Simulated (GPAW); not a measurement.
# Cost against accuracy in the optics of PbO (Litharge)

Aim: to see which settings the spectrum of PbO (Litharge) depends on, and what each costs. The cell comes from an older database entry, whose edges can differ from later determinations, mostly by under a per cent.

Main program and level: GPAW 26.7.0; DFT, PBE, plane-wave PAW (GPAW data sets), scalar-relativistic, RPA, optical limit.

The database entry behind the starting cell differs from later determinations by our own check (an axis about 0.4 % long against later determinations), so it need not match the best structure at ambient conditions.

## Step 1: The structure

Symmetry: P4/nmm, No. 129, tetragonal system. Conventional cell: a = 3.990 Å, b = 3.990 Å, c = 5.010 Å, α = 90.00°, β = 90.00°, γ = 90.00°. Nearest to Pb lie 4 O at 2.33 Å. Nearest to O lie 4 Pb at 2.33 Å. Farther neighbours and most contacts between anions are not listed.

Coordinates:

```cif
data_structure
_symmetry_space_group_name_H-M 'P 1'
_symmetry_Int_Tables_number 1
_cell_length_a 3.9900
_cell_length_b 3.9900
_cell_length_c 5.0100
_cell_angle_alpha 90.000
_cell_angle_beta 90.000
_cell_angle_gamma 90.000
_cell_volume 79.76
loop_
_atom_site_label
_atom_site_type_symbol
_atom_site_fract_x
_atom_site_fract_y
_atom_site_fract_z
_atom_site_occupancy
Pb1 Pb 0.50000 0.00000 0.76000 1
Pb2 Pb 0.00000 0.50000 0.24000 1
O3 O 0.50000 0.50000 0.00000 1
O4 O 0.00000 0.00000 0.00000 1
```

## Step 2: Ground state

The self-consistent density comes first; it also tells whether there is a gap, which decides the occupations and the need for a Drude term.

This step: DFT, PBE, plane-wave PAW (GPAW data sets), scalar-relativistic, ground state (GPAW 26.7.0).

Contents of gs.py:

```python
from ase import Atoms
from ase.dft.bandgap import bandgap
from gpaw import GPAW, PW, FermiDirac

atoms = Atoms(['Pb', 'Pb', 'O', 'O'],
              cell=[[3.990000000000, 0.000000000000, 0.000000000000],
                    [0.000000000000, 3.990000000000, 0.000000000000],
                    [0.000000000000, 0.000000000000, 5.010000000000]],
              scaled_positions=[[0.500000000000, 0.000000000000, 0.760000000000],
                                [0.000000000000, 0.500000000000, 0.240000000000],
                                [0.500000000000, 0.500000000000, 0.000000000000],
                                [0.000000000000, 0.000000000000, 0.000000000000]],
              pbc=[True, True, True])
atoms.calc = GPAW(mode=PW(500), xc='PBE', kpts={'size': (6, 6, 5), 'gamma': True},
                  occupations=FermiDirac(0.05), maxiter=150, txt='gs.txt')
print('energy (eV)', atoms.get_potential_energy())
print('Fermi level (eV)', atoms.calc.get_fermi_level())
print('valence electrons', atoms.calc.get_number_of_electrons())
print('gap (eV)', bandgap(atoms.calc, output=None)[0])
print('direct gap (eV)', bandgap(atoms.calc, direct=True, output=None)[0])
atoms.calc.write('gs.gpw')
```

The run is started by

```console
> OMP_NUM_THREADS=1 python gs.py
```

Numbers of over 12 decimals in the logs are rounded to 6 here.

The program printed:

```text
__  _  _
 | _ |_)|_||  |
 |__||  | ||/\| - 26.7.0

Versions:
  Python: 3.12.14
  ASE:    3.29.0
  Numpy:  2.5.5
  Scipy:  1.18.1
  Libxc:  7.0.0

Input parameters:
  mode=PW(ecut=500.0),
  kpts=MonkhorstPack(size=(6, 6, 5), gamma=True),
  maxiter=150,
  occupations=Occupations(name='fermi-dirac', width=0.05, fixmagmom=False),
  xc=XC(name='PBE')

Diagonalizing LCAO Hamiltonian
Converting LCAO to pw mode
   .---------.
[...]
|         24 |        12.206 |     0.000 |
|         25 |        12.206 |     0.000 |

Gap: 1.127 eV
Transition (v -> c):
  (s=0, k=0, n=19, [0.00, 0.00, 0.00]) -> (s=0, k=27, n=20, [0.50, 0.50, 0.00])
Direct/indirect transitions are different
Direct gap: 2.117 eV
Transition at: (s=0, k=27, n=19, [0.50, 0.50, 0.00])

--- standard output ---
energy (eV) -21.572116
Fermi level (eV) 6.212546
valence electrons 40.0
gap (eV) 1.126855
direct gap (eV) 2.116901
[key lines of the parts left out:]
Converged in 11 steps
Free energy:     -21.572116
dipole moment: (-27.979117, -27.979117, -28.253816)  # |e|*Ang
```

Wall time 55 s (1 thread of Arm Neoverse N1, shared host); peak memory 0.18 GiB.

This step gave:

```
energy                 : -21.57 eV
Fermi energy           : 6.213 eV
gap on the k-mesh      : 1.127 eV
direct gap on the mesh : 2.117 eV
electrons              : 40
```

There is a gap, 1.13 eV on this mesh (points off the mesh can give less), so no carriers' term is needed.

## Step 3: Bands for the response

At the fixed density, many empty bands are solved on the mesh of the response, since the spectrum sums over them.

This step: DFT, PBE, plane-wave PAW (GPAW data sets), scalar-relativistic, bands at fixed density (GPAW 26.7.0).

Contents of nscf.py:

```python
from ase.dft.bandgap import bandgap
from gpaw import GPAW, FermiDirac

calc = GPAW('gs.gpw').fixed_density(kpts={'size': (8, 8, 6), 'gamma': True}, nbands=84, convergence={'bands': 78},
                                    occupations=FermiDirac(0.001), txt='nscf.txt')
print('gap (eV)', bandgap(calc, output=None)[0])
print('direct gap (eV)', bandgap(calc, direct=True, output=None)[0])
print('top band over the Fermi level (eV)', min(calc.get_eigenvalues(kpt=k)[77] for k in range(len(calc.get_ibz_k_points()))) - calc.get_fermi_level())
calc.write('full.gpw', mode='all')
```

The run is started by

```console
> OMP_NUM_THREADS=1 python nscf.py
```

The program printed:

```text
Diagonalizing LCAO Hamiltonian
Converting LCAO to pw mode
convergence criteria:
- Maximum integral of absolute [eigenst]ate change: 4e-08 eV^2 / valence electron
maximum number of iterations: 150

SCF iterations
|iter     |      energy | eigst |  dens |
|iter:   1||             | +3.73 |       |
|iter:   2||             | +2.55 |       |
|iter:   3||             | +1.65 |       |
[...]
|iter:  19||             | -6.75 |       |
|iter:  20||             | -7.11 |       |
|iter:  21||             | -7.44c|       |
SCF steps: 21
  __  _  _
 | _ |_)|_||  |
 |__||  | ||/\| - 26.7.0

Versions:
  Python: 3.12.14
  ASE:    3.29.0
  Numpy:  2.5.5
  Scipy:  1.18.1
  Libxc:  7.0.0

Input parameters:
  mode=PW(ecut=500.0),
  convergence={'bands': 78},
  gpts=array([21, 21, 27]),
  kpts=MonkhorstPack(size=(8, 8, 6), gamma=True),
  maxiter=150,
  nbands=84,
  occupations=Occupations(name='fermi-dirac', width=0.001, fixmagmom=False),
  parallel={},
  xc=XC(name='PBE')

--- standard output ---
gap (eV) 1.125716
direct gap (eV) 2.116901
top band over the Fermi level (eV) 39.176858
```

Wall time 10 min (1 thread); peak memory 0.35 GiB.

This step gave:

* gap on the k-mesh: 1.126 eV

## Step 4: Dielectric function, RPA

Local fields let the induced charge screen the field inside the cell, which as a rule lowers ε, most along directions where the density is uneven.

This step: DFT, PBE, plane-wave PAW (GPAW data sets), scalar-relativistic, RPA, optical limit (GPAW 26.7.0).

Contents of df.py:

```python
from gpaw.response.df import DielectricFunction

df = DielectricFunction('full.gpw', frequencies={'type': 'nonlinear', 'domega0': 0.03, 'omega2': 8},
                        ecut=50,
                        eta=0.15,
                        nbands=78,
                        txt='df.txt')
for direction in ['x', 'z']:
    df.get_dielectric_function(xc='RPA', direction=direction, filename=f'df_{direction}.csv')
```

The run is started by

```console
> OMP_NUM_THREADS=1 python df.py
```

The program printed:

```text
Using integrator: PointIntegrator
NonLinearFrequencyDescriptor(from 0.000 to 61.537 eV, 491 points)
Nonperiodic BCs:  [False False False]
Using integrator: PointIntegrator
NonLinearFrequencyDescriptor(from 0.000 to 61.537 eV, 491 points)
Nonperiodic BCs:  [False False False]

Calculating chi0 body with:
    Ground state adapter containing:
    Number of spins: 1
    Number of kpoints: 384
    Number of irreducible kpoints: 60
    Number of completely occupied states: 20
    Number of partially occupied states: 20

    Linear response parametrization:
    q_c: [0.0, 0.0, 0.0]
[...]
Calculating chi0 optical extensions with:
    Ground state adapter containing:
    Number of spins: 1
    Number of kpoints: 384
    Number of irreducible kpoints: 60
    Number of completely occupied states: 20
    Number of partially occupied states: 20

    Linear response parametrization:
    Number of frequency points: 491
    Planewave cutoff: 50.0
    Number of bands: 78
    Number of planewaves: 65
    Broadening (eta): 0.15
Integrating chi0 head and wings.

Symmetries of q_c:
    Direct symmetries (Uq -> q): 8
    Indirect symmetries (TUq -> q): 8
In total 16 allowed symmetries.

60 groups of equivalent kpoints. 84.375% reduction.

Integral kind: spectral function wings
```

Wall time 84 s (1 thread); peak memory 0.32 GiB.

Numbers from this step:

```
electronic dielectric constant ε∞, mean over x, y and z (by symmetry where fewer were run) : 6.338
main peak of Im epsilon, first axis                                                        : 4.005 eV
```

Values under the direct gap are tails of Lorentzian lines. The Im ε by photon energy; read off at these points:

```csv
photon energy (eV),E ∥ x,E ∥ z
0.000,0,0
0.250,0.0202,0.0176
0.500,0.0415,0.0361
0.750,0.0653,0.0566
1.000,0.0936,0.0807
1.250,0.130,0.111
1.500,0.181,0.151
1.750,0.269,0.210
2.000,0.518,0.316
2.250,0.709,0.613
2.500,1.20,0.971
2.750,2.02,2.04
3.000,3.20,2.82
3.250,4.66,4.61
3.500,7.76,5.10
3.750,10.0,6.55
4.000,11.0,9.08
4.250,8.88,10.0
4.500,10.3,12.4
4.562,10.4,12.3
4.750,8.84,9.92
5.000,6.07,7.22
5.250,5.59,4.60
5.500,5.99,4.96
5.750,5.04,4.52
6.000,5.26,3.94
6.250,5.13,3.24
6.500,5.45,3.35
6.750,5.66,4.13
7.000,4.33,4.58
7.250,3.52,4.19
7.500,3.01,3.89
7.750,2.53,3.10
8.000,2.38,2.24
8.250,2.29,1.77
8.500,2.37,1.63
8.750,2.31,1.44
9.000,2.21,1.37
9.250,1.97,1.38
9.500,1.98,1.34
9.750,2.20,1.26
10.000,2.23,1.35
10.250,2.31,1.50
10.500,2.11,1.83
10.750,1.98,2.00
11.000,1.76,1.69
11.250,1.44,1.52
11.500,1.16,1.41
11.750,1.05,1.22
12.000,0.878,1.03
12.250,0.782,0.993
12.500,0.915,0.888
12.750,0.794,0.705
13.000,0.790,0.714
13.250,0.726,0.635
13.500,0.852,0.546
13.750,0.948,0.531
```

## Step 5: Scissors of 0.4 eV

The gap is opened by hand; the transitions move up and the static response falls.

df.py, as its differences from that of step 4:

```diff
@@ -6,2 +6,3 @@
                         nbands=78,
+                        eshift=0.4,
                         txt='df.txt')
```

The run is started by

```console
> OMP_NUM_THREADS=1 python df.py
```

The program printed:

```text
Using integrator: PointIntegrator
NonLinearFrequencyDescriptor(from 0.000 to 61.537 eV, 491 points)
Nonperiodic BCs:  [False False False]
Using integrator: PointIntegrator
NonLinearFrequencyDescriptor(from 0.000 to 61.537 eV, 491 points)
Nonperiodic BCs:  [False False False]

Calculating chi0 body with:
    Ground state adapter containing:
    Number of spins: 1
    Number of kpoints: 384
    Number of irreducible kpoints: 60
    Number of completely occupied states: 20
    Number of partially occupied states: 20

    Linear response parametrization:
    q_c: [0.0, 0.0, 0.0]
[...]
Calculating chi0 optical extensions with:
    Ground state adapter containing:
    Number of spins: 1
    Number of kpoints: 384
    Number of irreducible kpoints: 60
    Number of completely occupied states: 20
    Number of partially occupied states: 20

    Linear response parametrization:
    Number of frequency points: 491
    Planewave cutoff: 50.0
    Number of bands: 78
    Number of planewaves: 65
    Broadening (eta): 0.15
Integrating chi0 head and wings.

Symmetries of q_c:
    Direct symmetries (Uq -> q): 8
    Indirect symmetries (TUq -> q): 8
In total 16 allowed symmetries.

60 groups of equivalent kpoints. 84.375% reduction.

Integral kind: spectral function wings
```

It took 69 s on 1 thread; peak memory 0.32 GiB.

Read-outs, printed or worked out from the files:

| Property | Result |
| --- | --- |
| electronic dielectric constant ε∞, mean over x, y and z (by symmetry where fewer were run) | 5.952 |
| main peak of Im epsilon, first axis | 4.405 eV |

The runs together, line E ∥ x. The Im ε, E ∥ x by photon energy; read off at these points:

```csv
photon energy (eV),base run,scissors of 0.4 eV
0.00,0,0
0.50,0.0415,0.0307
1.00,0.0936,0.0673
1.50,0.181,0.120
2.00,0.518,0.219
2.50,1.20,0.690
3.00,3.20,1.43
3.50,7.76,3.96
4.00,11.0,8.72
4.42,9.69,11.0
4.50,10.3,10.5
4.56,10.4,9.75
5.00,6.07,10.3
5.50,5.99,5.93
6.00,5.26,5.93
6.50,5.45,5.24
7.00,4.33,5.61
7.50,3.01,3.81
8.00,2.38,2.70
8.50,2.37,2.30
9.00,2.21,2.40
9.50,1.98,2.06
10.00,2.23,2.06
10.50,2.11,2.34
11.00,1.76,2.06
11.50,1.16,1.60
12.00,0.878,1.11
12.50,0.915,0.804
13.00,0.790,0.889
13.50,0.852,0.792
```

ε∞ goes from 6.34 to 5.95 and the main peak goes from 4.01 to 4.40 eV, at about the same cost with the bands' step included (this step alone took 69 s, against 84 s).

## Step 6: Scissors of 0.8 eV

df.py, as its differences from that of step 5:

```diff
@@ -6,3 +6,3 @@
                         nbands=78,
-                        eshift=0.4,
+                        eshift=0.8,
                         txt='df.txt')
```

The run is started by

```console
> OMP_NUM_THREADS=1 python df.py
```

The program printed:

```text
Using integrator: PointIntegrator
NonLinearFrequencyDescriptor(from 0.000 to 61.537 eV, 491 points)
Nonperiodic BCs:  [False False False]
Using integrator: PointIntegrator
NonLinearFrequencyDescriptor(from 0.000 to 61.537 eV, 491 points)
Nonperiodic BCs:  [False False False]

Calculating chi0 body with:
    Ground state adapter containing:
    Number of spins: 1
    Number of kpoints: 384
    Number of irreducible kpoints: 60
    Number of completely occupied states: 20
    Number of partially occupied states: 20

    Linear response parametrization:
    q_c: [0.0, 0.0, 0.0]
[...]
Calculating chi0 optical extensions with:
    Ground state adapter containing:
    Number of spins: 1
    Number of kpoints: 384
    Number of irreducible kpoints: 60
    Number of completely occupied states: 20
    Number of partially occupied states: 20

    Linear response parametrization:
    Number of frequency points: 491
    Planewave cutoff: 50.0
    Number of bands: 78
    Number of planewaves: 65
    Broadening (eta): 0.15
Integrating chi0 head and wings.

Symmetries of q_c:
    Direct symmetries (Uq -> q): 8
    Indirect symmetries (TUq -> q): 8
In total 16 allowed symmetries.

60 groups of equivalent kpoints. 84.375% reduction.

Integral kind: spectral function wings
```

Wall time 75 s (1 thread); peak memory 0.32 GiB.

Read-outs, printed or worked out from the files:

```
electronic dielectric constant ε∞, mean over x, y and z (by symmetry where fewer were run) : 5.625
main peak of Im epsilon, first axis                                                        : 4.801 eV
```

The runs together, line E ∥ x. The Im ε, E ∥ x by photon energy; read off at these points:

```csv
photon energy (eV),base run,scissors of 0.8 eV
0.000,0,0
0.250,0.0202,0.0116
0.500,0.0415,0.0236
0.750,0.0653,0.0364
1.000,0.0936,0.0506
1.250,0.130,0.0669
1.500,0.181,0.0863
1.750,0.269,0.110
2.000,0.518,0.142
2.250,0.709,0.187
2.500,1.20,0.263
2.750,2.02,0.455
3.000,3.20,0.724
3.250,4.66,1.07
3.500,7.76,1.80
3.750,10.0,2.79
4.000,11.0,4.37
4.250,8.88,7.03
4.500,10.3,9.60
4.562,10.4,10.2
4.750,8.84,11.0
4.793,8.31,11.1
5.000,6.07,9.31
5.250,5.59,9.97
5.500,5.99,9.46
5.750,5.04,6.42
6.000,5.26,5.77
6.250,5.13,5.82
6.500,5.45,5.33
6.750,5.66,5.18
7.000,4.33,5.09
7.250,3.52,5.48
7.500,3.01,5.80
7.750,2.53,4.60
8.000,2.38,3.57
8.250,2.29,3.22
8.500,2.37,2.58
8.750,2.31,2.45
9.000,2.21,2.30
9.250,1.97,2.36
9.500,1.98,2.36
9.750,2.20,2.30
10.000,2.23,2.01
10.250,2.31,1.97
10.500,2.11,2.17
10.750,1.98,2.21
11.000,1.76,2.36
11.250,1.44,2.16
11.500,1.16,2.01
11.750,1.05,1.87
12.000,0.878,1.50
12.250,0.782,1.21
12.500,0.915,1.08
12.750,0.794,0.923
13.000,0.790,0.775
13.250,0.726,0.911
13.500,0.852,0.827
13.750,0.948,0.788
```

ε∞ goes from 6.34 to 5.62 and the main peak goes from 4.01 to 4.80 eV, at about the same cost with the bands' step included (this step alone took 75 s, against 84 s).

The most distinct maxima of the Im ε, E ∥ x (base run) lie at 4.02 and 4.56 eV, the highest at 4.02 eV. 

## Step 7: Scissors of 1.2 eV

df.py, as its differences from that of step 6:

```diff
@@ -6,3 +6,3 @@
                         nbands=78,
-                        eshift=0.8,
+                        eshift=1.2,
                         txt='df.txt')
```

The run is started by

```console
> OMP_NUM_THREADS=1 python df.py
```

The program printed:

```text
Using integrator: PointIntegrator
NonLinearFrequencyDescriptor(from 0.000 to 61.537 eV, 491 points)
Nonperiodic BCs:  [False False False]
Using integrator: PointIntegrator
NonLinearFrequencyDescriptor(from 0.000 to 61.537 eV, 491 points)
Nonperiodic BCs:  [False False False]

Calculating chi0 body with:
    Ground state adapter containing:
    Number of spins: 1
    Number of kpoints: 384
    Number of irreducible kpoints: 60
    Number of completely occupied states: 20
    Number of partially occupied states: 20

    Linear response parametrization:
    q_c: [0.0, 0.0, 0.0]
[...]
Calculating chi0 optical extensions with:
    Ground state adapter containing:
    Number of spins: 1
    Number of kpoints: 384
    Number of irreducible kpoints: 60
    Number of completely occupied states: 20
    Number of partially occupied states: 20

    Linear response parametrization:
    Number of frequency points: 491
    Planewave cutoff: 50.0
    Number of bands: 78
    Number of planewaves: 65
    Broadening (eta): 0.15
Integrating chi0 head and wings.

Symmetries of q_c:
    Direct symmetries (Uq -> q): 8
    Indirect symmetries (TUq -> q): 8
In total 16 allowed symmetries.

60 groups of equivalent kpoints. 84.375% reduction.

Integral kind: spectral function wings
```

Run time: 71 s. Hardware: 1 thread; peak memory 0.32 GiB.

Read-outs, printed or worked out from the files:

```
electronic dielectric constant ε∞, mean over x, y and z (by symmetry where fewer were run) : 5.343
main peak of Im epsilon, first axis                                                        : 5.205 eV
```

The runs together, line E ∥ x. The Im ε, E ∥ x by photon energy; read off at these points:

```csv
photon energy (eV),base run,scissors of 1.2 eV
0.000,0,0
0.250,0.0202,0.00918
0.500,0.0415,0.0186
0.750,0.0653,0.0286
1.000,0.0936,0.0394
1.250,0.130,0.0515
1.500,0.181,0.0654
1.750,0.269,0.0819
2.000,0.518,0.102
2.250,0.709,0.128
2.500,1.20,0.164
2.750,2.02,0.217
3.000,3.20,0.319
3.250,4.66,0.626
3.500,7.76,0.758
3.750,10.0,1.34
4.000,11.0,2.21
4.250,8.88,3.66
4.500,10.3,5.11
4.562,10.4,5.76
4.750,8.84,8.35
5.000,6.07,10.4
5.250,5.59,10.9
5.500,5.99,8.95
5.750,5.04,10.4
6.000,5.26,8.31
6.250,5.13,6.00
6.500,5.45,5.51
6.750,5.66,6.09
7.000,4.33,4.98
7.250,3.52,5.31
7.500,3.01,5.30
7.750,2.53,5.52
8.000,2.38,5.45
8.250,2.29,4.09
8.500,2.37,3.51
8.750,2.31,2.85
9.000,2.21,2.53
9.250,1.97,2.35
9.500,1.98,2.31
9.750,2.20,2.41
10.000,2.23,2.32
10.250,2.31,2.14
10.500,2.11,1.97
10.750,1.98,2.03
11.000,1.76,2.22
11.250,1.44,2.31
11.500,1.16,2.28
11.750,1.05,2.11
12.000,0.878,2.01
12.250,0.782,1.69
12.500,0.915,1.40
12.750,0.794,1.14
13.000,0.790,1.03
13.250,0.726,0.850
13.500,0.852,0.818
13.750,0.948,0.911
```

ε∞ goes from 6.34 to 5.34 and the main peak goes from 4.01 to 5.20 eV, at about the same cost with the bands' step included (this step alone took 71 s, against 84 s).

The most distinct maxima of the Im ε, E ∥ x (base run) lie at 4.02 and 4.56 eV, the highest at 4.02 eV. 

(Part 1 of 2 ends here.)

[Machine, clock and banner lines and Python warnings are left out of the logs.]

[Logs are printed without paths, hosts, clocks, repeated set-up lines and the standing remarks that a program may print on its own settings, such as how far it seeks lower states.]

[Hosts, paths, dates, database ids (printed as entryN), source tags and the programs' standing remarks are cut or masked in the printed files.]
